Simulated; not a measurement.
**Te_F (0) in a 80-atom cell of BaLiF3 (Pm-3m)**

How does the lattice of BaLiF3 (Pm-3m) respond to Te_F at charge 0, and which states lie at the filling edge? The model is a cell of 80 host atoms with 1 F taken out and 1 Te put in.

Main program and level: unnamed code; plane-wave PAW DFT, PBEsol; relaxation and single points of a defect supercell.

### Step 1. Starting point

The cell holds 80 atoms: 16 Ba, 16 Li, 47 F and 1 Te. Cell: a = 11.197 Å, b = 11.197 Å, c = 11.197 Å, α = 60.0°, β = 60.0°, γ = 60.0°. It derives from BaLiF3 (space group Pm-3m). Nearest the centre at fractional (0.500, 0.250, 0.750): Te55 at 0.00 Å, Li14 at 1.98 Å, Li53 at 1.98 Å, F49 at 2.80 Å, F40 at 2.80 Å, Ba41 at 2.80 Å, F58 at 2.80 Å, Ba71 at 2.80 Å.

Screening for the image-charge correction: ε∞ = 2.69, ε0 = 15.66, computed on the host (DFPT, PBEsol).

The cell's shortest repeat is 11.2 Å.

The run is spin-polarised, with the moment locked to 1 μB.

### Step 2. Relaxation, PBEsol

Random displacements of about 0.05 Å break the site symmetry at the start, so that the relaxation can reach a distorted minimum if there is one. Forces are taken at one point at (¼, ¼, ¼). The electron count is odd, so at least one spin is unpaired; this run locks the moment at 1 μB.

The input, q0_M1.relax/input.yaml:

```yaml
crystal:
  lattice:
    - [0.0, 7.91722089, 7.91722089]
    - [7.91722089, 0.0, 7.91722089]
    - [7.91722089, 7.91722089, 0.0]
  atoms:
    - { symbol: Ba, position: [0.0, 0.0, 0.0] }
    - { symbol: Ba, position: [0.25, 0.25, 0.25] }
    - { symbol: Li, position: [0.125, 0.125, 0.125] }
    - { symbol: Li, position: [0.375, 0.375, 0.375] }
    - { symbol: F, position: [0.0, 0.25, 0.25] }
    - { symbol: F, position: [0.25, 0.0, 0.0] }
    - { symbol: F, position: [0.0, 0.0, 0.25] }
    - { symbol: F, position: [0.25, 0.25, 0.0] }
    - { symbol: F, position: [0.0, 0.25, 0.0] }
    - { symbol: F, position: [0.25, 0.0, 0.25] }
    - { symbol: Ba, position: [0.0, 0.0, 0.5] }
    - { symbol: Ba, position: [0.25, 0.25, 0.75] }
    - { symbol: Li, position: [0.125, 0.125, 0.625] }
    - { symbol: Li, position: [0.375, 0.375, 0.875] }
    - { symbol: F, position: [0.0, 0.25, 0.75] }
    - { symbol: F, position: [0.25, 0.0, 0.5] }
    - { symbol: F, position: [0.0, 0.0, 0.75] }
    - { symbol: F, position: [0.25, 0.25, 0.5] }
    - { symbol: F, position: [0.0, 0.25, 0.5] }
    - { symbol: F, position: [0.25, 0.0, 0.75] }
    - { symbol: Ba, position: [0.0, 0.5, 0.0] }
    - { symbol: Ba, position: [0.25, 0.75, 0.25] }
    - { symbol: Li, position: [0.125, 0.625, 0.125] }
    - { symbol: Li, position: [0.375, 0.875, 0.375] }
    - { symbol: F, position: [0.0, 0.75, 0.25] }
    - { symbol: F, position: [0.25, 0.5, 0.0] }
    - { symbol: F, position: [0.0, 0.5, 0.25] }
    - { symbol: F, position: [0.25, 0.75, 0.0] }
    - { symbol: F, position: [0.0, 0.75, 0.0] }
    - { symbol: F, position: [0.25, 0.5, 0.25] }
    - { symbol: Ba, position: [0.0, 0.5, 0.5] }
    - { symbol: Ba, position: [0.25, 0.75, 0.75] }
    - { symbol: Li, position: [0.125, 0.625, 0.625] }
    - { symbol: Li, position: [0.375, 0.875, 0.875] }
    - { symbol: F, position: [0.0, 0.75, 0.75] }
    - { symbol: F, position: [0.25, 0.5, 0.5] }
    - { symbol: F, position: [0.0, 0.5, 0.75] }
    - { symbol: F, position: [0.25, 0.75, 0.5] }
    - { symbol: F, position: [0.0, 0.75, 0.5] }
    - { symbol: F, position: [0.25, 0.5, 0.75] }
    - { symbol: Ba, position: [0.5, 0.0, 0.0] }
    - { symbol: Ba, position: [0.75, 0.25, 0.25] }
    - { symbol: Li, position: [0.625, 0.125, 0.125] }
    - { symbol: Li, position: [0.875, 0.375, 0.375] }
    - { symbol: F, position: [0.5, 0.25, 0.25] }
    - { symbol: F, position: [0.75, 0.0, 0.0] }
    - { symbol: F, position: [0.5, 0.0, 0.25] }
    - { symbol: F, position: [0.75, 0.25, 0.0] }
    - { symbol: F, position: [0.5, 0.25, 0.0] }
    - { symbol: F, position: [0.75, 0.0, 0.25] }
    - { symbol: Ba, position: [0.5, 0.0, 0.5] }
    - { symbol: Ba, position: [0.75, 0.25, 0.75] }
    - { symbol: Li, position: [0.625, 0.125, 0.625] }
    - { symbol: Li, position: [0.875, 0.375, 0.875] }
    - { symbol: Te, position: [0.5, 0.25, 0.75] }
    - { symbol: F, position: [0.75, 0.0, 0.5] }
    - { symbol: F, position: [0.5, 0.0, 0.75] }
    - { symbol: F, position: [0.75, 0.25, 0.5] }
    - { symbol: F, position: [0.5, 0.25, 0.5] }
    - { symbol: F, position: [0.75, 0.0, 0.75] }
    - { symbol: Ba, position: [0.5, 0.5, 0.0] }
    - { symbol: Ba, position: [0.75, 0.75, 0.25] }
    - { symbol: Li, position: [0.625, 0.625, 0.125] }
    - { symbol: Li, position: [0.875, 0.875, 0.375] }
    - { symbol: F, position: [0.5, 0.75, 0.25] }
    - { symbol: F, position: [0.75, 0.5, 0.0] }
    - { symbol: F, position: [0.5, 0.5, 0.25] }
    - { symbol: F, position: [0.75, 0.75, 0.0] }
    - { symbol: F, position: [0.5, 0.75, 0.0] }
    - { symbol: F, position: [0.75, 0.5, 0.25] }
    - { symbol: Ba, position: [0.5, 0.5, 0.5] }
    - { symbol: Ba, position: [0.75, 0.75, 0.75] }
    - { symbol: Li, position: [0.625, 0.625, 0.625] }
    - { symbol: Li, position: [0.875, 0.875, 0.875] }
    - { symbol: F, position: [0.5, 0.75, 0.75] }
    - { symbol: F, position: [0.75, 0.5, 0.5] }
    - { symbol: F, position: [0.5, 0.5, 0.75] }
    - { symbol: F, position: [0.75, 0.75, 0.5] }
    - { symbol: F, position: [0.5, 0.75, 0.5] }
    - { symbol: F, position: [0.75, 0.5, 0.75] }
  host:
    repeats: [2, 2, 2]
    atoms:
      - { symbol: Ba, position: [0.0, 0.0, 0.0] }
      - { symbol: Ba, position: [0.5, 0.5, 0.5] }
      # ... 8 more atoms of the perfect host
basis:
  ecutwfc: 420
  xc_grid: 2
hamiltonian:
  xc: pbesol
kpoints:
  mp_grid: { grid: [1, 1, 1], shift: [0.25, 0.25, 0.25] }
magnetization:
  spin_polarized: true
  initial_magnetization: 1
  spin_locking: { lock_magnetization: hard }
scf:
  occupations: { method: fixed }
  max_iter: 60
output:
  forces: true
  charged_corrections:
    epsilon: 2.69
    static_epsilon: 15.66
    defect_position: [0.5, 0.25, 0.75]
relax:
  f_tol: 0.02
  max_steps: 80
  random_displacement: { amplitude: 0.05, seed: 5697 }
checkpoint:
  write: "../q0_M1.relax.run"
  compress: false
  write_wavefunctions: true
  write_every: 100000
```

Started as:

```
dft run input.yaml --threads 4 --pin off --max-ram 6594MiB --backend cpu --events-out ev --progress --plain --runs-dir out
```

Numbers of over 12 decimals in the logs are rounded to 6 here.

The program printed:

```text
[... repeated set-up lines and file paths are left out, and long positions are rounded to six places ...]
Engine: dft, aarch64-unknown-linux-gnu
Pseudopotentials: kind: paw
Pseudopotential: Ba, paw, valence charge 10, recommended cutoff 420 eV (normal), Ba.paw
Pseudopotential: Li, paw, valence charge 3, recommended cutoff 420 eV (normal), Li.paw
Pseudopotential: F, paw, valence charge 7, recommended cutoff 420 eV (normal), F.paw
Pseudopotential: Te, paw, valence charge 16, recommended cutoff 420 eV (normal), Te.paw
Functional definition: PBEsol
  exchange = pbesol_x
  correlation = pbesol_c
Crystal: 80 atoms, lattice volume = 992.541 Å³
Basis set: ecut = 420 eV, 19579 PW (Γ), exchange–correlation on 150×150×150 points (8 copies of the dense FFT grid, shifted against one another)
Bands: 357, of which v1, the nominal top of the filled ones, is band 277 counted from 1 (276 counted from 0)
Symmetry: 1 space group operations
k-points: 1
Non-local potential: Ba, projectors of the file, l = 0: 3, l = 1: 2, l = 2: 2, l = 3: 2
Non-local potential: Li, projectors of the file, l = 0: 3, l = 1: 2, l = 2: 1
Non-local potential: F, projectors of the file, l = 0: 2, l = 1: 2, l = 2: 1
Non-local potential: Te, projectors of the file, l = 0: 2, l = 1: 2, l = 2: 2, l = 3: 2
PAW form: soft (Blöchl's): semilocal exchange-correlation on the pseudo side does not see the compensation charge
PAW frozen core: Ba, regenerated for the run's functional, and the local potential with it (the file was generated under x = pbe(κ = 0.804, μ = 0.219515), c = pbe(β = 0.066725))
PAW frozen core: F, regenerated for the run's functional, and the local potential with it (the file was generated under x = pbe(κ = 0.804, μ = 0.219515), c = pbe(β = 0.066725))
PAW frozen core: Te, regenerated for the run's functional, and the local potential with it (the file was generated under x = pbe(κ = 0.804, μ = 0.219515), c = pbe(β = 0.066725))
PAW one-centre angular grid: Ba, 194 points (default); XC on 64 Gauss nodes
PAW one-centre angular grid: Li, 110 points (default); XC on 64 Gauss nodes
PAW one-centre angular grid: F, 110 points (default); XC on 64 Gauss nodes
PAW one-centre angular grid: Te, 590 points (default); XC on 64 Gauss nodes
Initial density: superposition of atomic densities (chi_scale 0.1, normalization cell, long waves kept (reshape's long-wave potential 0.62 eV rms))
Starting moments: Σ|m| = 1 μB on 80 of 80 sites
Initial wavefunctions: pseudopotential atomic-orbital guess
Functional: x = pbesol(κ = 0.804, μ = 0.123457), c = pbesol(β = 0.046)
SCF iter   1: F=—  HF=-141784.626186 eV  |F-HF|=—  |Δ(HF+E_count)|=         —  Δρ=8.17e-2 (↑7.91e-2 ↓8.17e-2)  dr2=3.05e2  dr2_m=4.13e-1  M=1.000 μB ∫|m|=1.075 μB  β_m=0.30  ethr=3.10e-3  ⟨swp⟩=8.0  Hψ=2680  notcnv=0  defer=156
preconditioner: auto → Resta (q_TF=auto, 2.475 Å⁻¹)  ε∞=4.4  [insulator: Δε(μ)=0.070 eV  Ē_g=14.014 eV  n_scr=258 (ndim 8)  ℏωp=25.8 eV  f_vac=0.000  ε∞_Penn≈4.4]
spin=Collinear: Resta preconditioning applied to the charge; magnetization (m = ρ↑ − ρ↓) channel mixes plain (no charge-response kernel on spin).
SCF iter   2: F=—  HF=-141723.755423 eV  |F-HF|=—  |Δ(HF+E_count)|=    6.09e1  Δρ=2.86e-2 (↑2.34e-2 ↓2.86e-2)  dr2=6.24e1  dr2_m=4.56e-1  M=1.000 μB ∫|m|=1.087 μB  β_m=0.37  ethr=3.10e-3  ⟨swp⟩=5.0  Hψ=1499  notcnv=0  defer=154
SCF iter   3: F=—  HF=-141710.952604 eV  |F-HF|=—  |Δ(HF+E_count)|=    1.28e1  Δρ=1.65e-2 (↑1.31e-2 ↓1.65e-2)  dr2=1.22e1  dr2_m=2.48e-1  M=1.000 μB ∫|m|=1.135 μB  β_m=0.45  ethr=3.10e-3  ⟨swp⟩=4.5  Hψ=1293  notcnv=0  defer=156
SCF iter   4: F=—  HF=-141707.935777 eV  |F-HF|=—  |Δ(HF+E_count)|=    3.02e0  Δρ=7.27e-3 (↑7.27e-3 ↓6.94e-3)  dr2=2.86e0  dr2_m=6.58e-2  M=1.000 μB ∫|m|=1.113 μB  β_m=0.52  ethr=2.20e-3  ⟨swp⟩=3.0  Hψ=1154  notcnv=0  defer=156
SCF iter   5: F=—  HF=-141707.103654 eV  |F-HF|=—  |Δ(HF+E_count)|=   8.32e-1  Δρ=2.69e-3 (↑2.58e-3 ↓2.69e-3)  dr2=2.67e-1  dr2_m=4.20e-3  M=1.000 μB ∫|m|=1.095 μB  β_m=0.60  ethr=5.17e-4  ⟨swp⟩=4.5  Hψ=1143  notcnv=0  defer=157
SCF iter   6: F=—  HF=-141707.086195 eV  |F-HF|=—  |Δ(HF+E_count)|=   1.75e-2  Δρ=1.57e-3 (↑1.11e-3 ↓1.57e-3)  dr2=4.80e-2  dr2_m=2.17e-3  M=1.000 μB ∫|m|=1.092 μB  β_m=0.66  ethr=4.83e-5  ⟨swp⟩=4.0  Hψ=1136  notcnv=0  defer=157
SCF iter   7: F=—  HF=-141707.090036 eV  |F-HF|=—  |Δ(HF+E_count)|=   3.84e-3  Δρ=8.24e-4 (↑6.06e-4 ↓8.24e-4)  dr2=1.39e-2  dr2_m=5.56e-4  M=1.000 μB ∫|m|=1.087 μB  β_m=0.65  ethr=8.68e-6  ⟨swp⟩=4.0  Hψ=1052  notcnv=0  defer=157
SCF iter   8: F=—  HF=-141707.089209 eV  |F-HF|=—  |Δ(HF+E_count)|=   8.27e-4  Δρ=1.48e-4 (↑1.46e-4 ↓1.48e-4)  dr2=6.93e-4  dr2_m=3.80e-6  M=1.000 μB ∫|m|=1.086 μB  β_m=0.69  ethr=2.51e-6  ⟨swp⟩=2.5  Hψ=1046  notcnv=0  defer=157
SCF iter   9: F=—  HF=-141707.090374 eV  |F-HF|=—  |Δ(HF+E_count)|=   1.17e-3  Δρ=8.96e-5 (↑7.03e-5 ↓8.96e-5)  dr2=2.19e-4  dr2_m=5.49e-6  M=1.000 μB ∫|m|=1.085 μB  β_m=0.71  ethr=1.25e-7  ⟨swp⟩=2.0  Hψ=1235  notcnv=0  defer=157
SCF iter  10: F=—  HF=-141707.090344 eV  |F-HF|=—  |Δ(HF+E_count)|=   2.99e-5  Δρ=1.74e-5 (↑1.58e-5 ↓1.74e-5)  dr2=1.16e-5  dr2_m=1.07e-7  M=1.000 μB ∫|m|=1.085 μB  β_m=0.78  ethr=3.97e-8  ⟨swp⟩=2.0  Hψ=1116  notcnv=0  defer=157
SCF iter  11: F=-141707.090343 eV  HF=-141707.090345 eV  |F-HF|=1.27e-6  |Δ(HF+E_count)|=   4.39e-7  Δρ=1.09e-5 (↑9.36e-6 ↓1.09e-5)  dr2=3.02e-6  dr2_m=3.81e-8  M=1.000 μB ∫|m|=1.085 μB  ethr=1.81e-9  ⟨swp⟩=4.0  Hψ=1833  notcnv=0
SCF 1 converged in 11 iterations: F = -141707.090343 eV  dr2 = 3.02e-6
  greatest PAW one-centre occupation: 1.001 electrons in one spin orbital (limit 2), on the Te atom at site 54 (counted from 0), in its partial waves of l = 2
relax step   1: F+E_penalty+E_count = -141707.09034344 eV  Δ(F+E_penalty+E_count) = +0.000e0 eV  max|allowed force component| = 7.263e0 eV/Å  Δτ_max = 0.0000 Å  (11 SCF iters, dr2 threshold 1.00e-5 eV, accepted)
[... the SCF cycles and remarks between the steps are left out from here to the last step ...]
relax step   2: F+E_penalty+E_count = -141710.03794395 eV  Δ(F+E_penalty+E_count) = -2.948e0 eV  max|allowed force component| = 4.364e0 eV/Å  Δτ_max = 0.1994 Å  (6 SCF iters, dr2 threshold 1.00e-4 eV, accepted)
relax step   3: F+E_penalty+E_count = -141711.88420696 eV  Δ(F+E_penalty+E_count) = -1.846e0 eV  max|allowed force component| = 2.147e0 eV/Å  Δτ_max = 0.2000 Å  (6 SCF iters, dr2 threshold 1.00e-4 eV, accepted)
relax step   4: F+E_penalty+E_count = -141712.35574885 eV  Δ(F+E_penalty+E_count) = -4.715e-1 eV  max|allowed force component| = 1.987e-1 eV/Å  Δτ_max = 0.2000 Å  (5 SCF iters, dr2 threshold 1.00e-4 eV, accepted)
relax step   5: F+E_penalty+E_count = -141712.39252558 eV  Δ(F+E_penalty+E_count) = -3.678e-2 eV  max|allowed force component| = 7.493e-2 eV/Å  Δτ_max = 0.0503 Å  (6 SCF iters, dr2 threshold 2.47e-6 eV, accepted)
relax step   6: F+E_penalty+E_count = -141712.40095393 eV  Δ(F+E_penalty+E_count) = -8.428e-3 eV  max|allowed force component| = 2.745e-2 eV/Å  Δτ_max = 0.0366 Å  (9 SCF iters, accepted)
SCF iter   1: F=—  HF=-141712.400419 eV  |F-HF|=—  |Δ(HF+E_count)|=         —  Δρ=1.38e-4 (↑1.29e-4 ↓1.38e-4)  dr2=3.99e-4  dr2_m=5.92e-6  M=1.000 μB ∫|m|=1.087 μB  β_m=0.30  ethr=1.12e-6  ⟨swp⟩=4.5  Hψ=1385  notcnv=0  defer=157
SCF iter   2: F=—  HF=-141712.400367 eV  |F-HF|=—  |Δ(HF+E_count)|=   5.25e-5  Δρ=9.32e-5 (↑8.82e-5 ↓9.32e-5)  dr2=1.81e-4  dr2_m=2.71e-6  M=1.000 μB ∫|m|=1.087 μB  β_m=0.59  ethr=7.22e-8  ⟨swp⟩=1.5  Hψ=743  notcnv=0  defer=154
SCF iter   3: F=—  HF=-141712.400339 eV  |F-HF|=—  |Δ(HF+E_count)|=   2.83e-5  Δρ=1.61e-5 (↑1.44e-5 ↓1.61e-5)  dr2=6.40e-6  dr2_m=8.62e-8  M=1.000 μB ∫|m|=1.087 μB  β_m=0.59  ethr=3.27e-8  ⟨swp⟩=2.0  Hψ=1083  notcnv=0  defer=152
SCF iter   4: F=—  HF=-141712.401497 eV  |F-HF|=—  |Δ(HF+E_count)|=   1.16e-3  Δρ=5.39e-6 (↑5.29e-6 ↓5.39e-6)  dr2=9.21e-7  dr2_m=4.25e-9  M=1.000 μB ∫|m|=1.087 μB  β_m=0.70  ethr=1.16e-9  ⟨swp⟩=2.0  Hψ=977  notcnv=0  defer=152
SCF iter   5: F=-141712.401497 eV  HF=-141712.401497 eV  |F-HF|=2.63e-8  |Δ(HF+E_count)|=   2.59e-8  Δρ=1.55e-6 (↑1.47e-6 ↓1.55e-6)  dr2=9.38e-8  dr2_m=4.66e-10  M=1.000 μB ∫|m|=1.087 μB  ethr=1.81e-11  ⟨swp⟩=3.0  Hψ=2621  notcnv=0
SCF 7 converged in 5 iterations: F = -141712.401497 eV  dr2 = 9.38e-8
relax step   7: F+E_penalty+E_count = -141712.40149730 eV  Δ(F+E_penalty+E_count) = -5.434e-4 eV  max|allowed force component| = 8.372e-3 eV/Å  Δτ_max = 0.0049 Å  (5 SCF iters, accepted)
NSCF: frozen V_eff on 1 k-points
the band table was solved once a step of the walk had ended and its energy, with any forces and stress, was formed, with the checks that follow a solve (3259 applications of the Hamiltonian). They found nothing against the state; [...]
SCF converged after 5 iterations
Magnetization: 1.0000 μB (277.0000 up, 276.0000 down)
Absolute magnetization: 1.0913 μB (∫|ρ↑−ρ↓|, with the PAW one-centre terms)
Spin contamination: 0.0024 ħ² per cell (⟨S²⟩ above its minimum at these occupations)
Per-site moments (μB) at R_I (Å): [(-1.644101320154309e-5, 1.124162), (9.49695725881661e-5, 1.092721), (6.055100340351466e-5, 0.804451), [... 77 left out ...]
Free energy (F): -141712.401497 eV
Harris-Foulkes:  -141712.401497 eV  (|F-HF|=2.63e-8)
Internal energy: -141712.401497 eV  (E = F + TS)
E sigma→0 (E₀):  -141712.401497 eV
Fermi energy:    8.622148 (↑ 8.437519, ↓ 8.622148) eV
--- Per-component energies (eV) ---
  E_band       = -2334.695372
  E_kinetic    = 13021.954804
  E_local      = -30513.947924  (includes V_loc(G=0)·N_el)
  E_nonlocal   = 3568.097307
  E_hartree    = 11596.361271
  E_xc         = -6725.190020
  E_vxc        = -7348.587773  (∫ρ·V_xc dr)
  E_paw        = -96250.073756  (= ΣΔE_a)
  E_vpaw       = -4255.032800  (= ΣTr[D̂ρ^β])
  E_aug_tail   = 0.096331  (compensation charges beyond the density's cutoff)
  E_ewald      = -36414.492060
  E_core_change = 4.792549  (= ΣΔE_core)
  E_smearing   = -0.000000  (= −TS)
  E_closure    = -0.000000  (closes the sum)
  Σ components = -141712.401497   (vs F -141712.401497, Δ=0.00e0)
--- Forces (eV/Å), atoms counted from 1 ---
  atom   1  Ba    -0.00008518     0.00072796    -0.00217749
  atom   2  Ba     0.00044870    -0.00121165    -0.00104354
  [... 5 atoms left out ...]
  atom   8  F      0.00043979    -0.00023081     0.00285655
  [... 5 atoms left out ...]
  atom  14  Li     0.00499878    -0.00168409     0.00341384
  [... 26 atoms left out ...]
  atom  41  Ba    -0.00209214     0.00277878     0.00047889
  [... 7 atoms left out ...]
  atom  49  F     -0.00282655    -0.00330628     0.00066528
  [... 2 atoms left out ...]
  atom  52  Ba     0.00094674    -0.00252682     0.00158850
  atom  53  Li    -0.00836900     0.00372087    -0.00393486
  [... 1 atom left out ...]
  atom  55  Te     0.00387576     0.00309593     0.00460453
  [... 2 atoms left out ...]
  atom  58  F      0.00104370    -0.00000949    -0.00166508
  [... 1 atom left out ...]
  atom  60  F     -0.00330121    -0.00130280    -0.00174742
  [... 16 atoms left out ...]
  atom  77  F     -0.00224468     0.00026585    -0.00173173
  [... 3 atoms left out ...]
  max |Σ_I F_I| component: 2.21e-4 eV/Å
--- Band table (eV) ---
  k-point 0 ↑: bands = ["-34.8755", "-34.8749", "-34.8717", "-34.8710", [... 349 left out ...] "16.6549", "16.7990", "16.8264", "16.8312"]
  k-point 0 ↓: bands = ["-34.8755", "-34.8749", "-34.8717", "-34.8710", [... 349 left out ...] "16.6558", "16.8094", "16.8282", "16.8341"]
--- Relaxed structure (7 steps of the walk, 7 accepted, 0 SCFs on fresh bases) ---
  F+E_penalty+E_count = -141712.40149730 eV   max|allowed force component| = 8.372e-3 eV/Å
  atoms:
    - { symbol: Ba, position: [-0.000252, -0.002663, 0.002858] }
    - { symbol: Ba, position: [0.246501, 0.252454, 0.254192] }
    [... 5 atoms left out ...]
    - { symbol: F, position: [0.234034, 0.266707, 0.016142] }
    [... 5 atoms left out ...]
    - { symbol: Li, position: [0.345344, 0.404860, 0.906416] }
    [... 26 atoms left out ...]
    - { symbol: Ba, position: [0.499235, -0.023092, 0.023946] }
    [... 7 atoms left out ...]
    - { symbol: F, position: [0.482110, 0.267698, 0.017538] }
    [... 2 atoms left out ...]
    - { symbol: Ba, position: [0.773352, 0.250160, 0.750127] }
    - { symbol: Li, position: [0.653877, 0.095749, 0.593437] }
    [... 1 atom left out ...]
    - { symbol: Te, position: [0.499748, 0.250207, 0.749972] }
    [... 2 atoms left out ...]
    - { symbol: F, position: [0.765390, 0.233667, 0.483704] }
    [... 1 atom left out ...]
    - { symbol: F, position: [0.764731, -0.014542, 0.733377] }
    [... 16 atoms left out ...]
    - { symbol: F, position: [0.482557, 0.516688, 0.767432] }
    [... 3 atoms left out ...]
```

Run time: 4.1 min. Hardware: 4 threads of Arm Neoverse V2, shared host; peak memory 3.9 GiB; 16 min of CPU time.

Relaxation path:

```
step  energy less that of the first step (eV)  largest force component (eV/Å)
   1                                   0.0000                          7.2626
   2                                  -2.9476                          4.3642
   3                                  -4.7939                          2.1467
   4                                  -5.2654                          0.1987
   5                                  -5.3022                          0.0749
   6                                  -5.3106                          0.0274
   7                                  -5.3112                          0.0084
```

The atoms that moved most (Å, from the sites as typed, ahead of the random displacement, the mean shift of all atoms taken out):

```
atom      dx      dy      dz  length
Li53  -0.483  -0.018  -0.002   0.484
Li14   0.483   0.017   0.002   0.483
 F49   0.277   0.000  -0.001   0.277
 F59  -0.276   0.000   0.001   0.276
 F77   0.268   0.003  -0.005   0.268
 F57  -0.268  -0.003   0.005   0.268
Ba52   0.000   0.189   0.187   0.266
Ba41   0.005   0.187  -0.188   0.265
```

The largest force component ends at 0.0084 eV/Å, within the tolerance of 0.02 eV/Å. The energy fell by 5.31 eV, counted from the randomly displaced start.

Neighbours of Te55 at the end:

```
atom  distance (Å)
Li53         2.462
Li14         2.463
 F60         2.971
 F40         2.973
  F8         2.984
 F58         2.984
 F57         2.991
 F77         2.991
 F59         3.001
 F49         3.001
```

(Continued in part 2 of 3.)

[Logs are printed without paths, hosts, clocks, repeated set-up lines and the standing remarks that a program may print on its own settings, such as how far it seeks lower states.]

[Hosts, paths, dates, database ids (printed as entryN), source tags and the programs' standing remarks are cut or masked in the printed files.]

[A defect's name tells the site on which it was built; relaxed atoms can leave that site.]

[For some hosts the program warned that the k-mesh of the response run may be too coarse for force constants and the static dielectric constant; such warnings are not shown here.]
